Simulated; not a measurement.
An input for the program (ZrO2 (P4_2/nmc)):

```yaml
crystal:
  lattice:
    - [3.5961, 0.0, 0.0]
    - [0.0, 3.5961, 0.0]
    - [0.0, 0.0, 5.177]
  atoms:
    - { symbol: Zr, position: [0.0, 0.0, 0.0] }
    - { symbol: Zr, position: [0.5, 0.5, 0.5] }
    - { symbol: O, position: [0.0, 0.5, 0.203] }
    - { symbol: O, position: [0.0, 0.5, 0.703] }
    - { symbol: O, position: [0.5, 0.0, 0.297] }
    - { symbol: O, position: [0.5, 0.0, 0.797] }
kpoints:
  mp_grid: { grid: [4, 4, 4] }
hamiltonian:
  xc: pbe
  hubbard:
    projectors: ortho-atomic
    sites: [{ species: Zr, l: d, u_eff: 4.0 }]
  pseudopotentials: { kind: paw, paw: { folder: soft_1 } }
scf:
  occupations: { method: fixed }
gw:
  n_empty_bands: 279
  ecut_chi: 150.0
  qp_bands: [v2, c2]
  qp_kpoints: band_edges
  screening: { model: contour_deformation }
```

```sh
dft run input.yaml --threads 4 --pin off --max-ram 138240MiB --backend cuda --events-out ev --progress --plain --runs-dir out --devices 1 --max-vram 26GiB
```

Question: Estimate wall time and host memory on 1 × NVIDIA H100 80GB HBM3 (shared by 3 runs) with 4 threads of AMD EPYC 7R13 (Zen 3), shared host.

It took 18 s; on shared hardware allow 8.9 s to 35 s. Peak host memory was 1.4 GiB. The sizes that set the cost: 1297 plane waves a state, 18 irreducible k points, 303 bands summed, 279 plane waves in the screening and 8 SCF cycles.

The screening grows as filled bands × empty bands × pairs of k points, times the square of the screening basis for the matrix.

[Paths, hosts, dates, memory and timing lines, banners, echoed tables and standing remarks are left out of the program output.]

[Logs are printed without paths, hosts, clocks, repeated set-up lines and the standing remarks that a program may print on its own settings, such as how far it seeks lower states.]

[Runs of the session that timed out or met a known fault of the program may be left out.]

[Cells called generated may have been cut or substituted from an entry of the Crystallography Open Database or the Materials Project.]

[Hosts, paths, dates, database ids (printed as entryN), source tags and the programs' standing remarks are cut or masked in the printed files.]
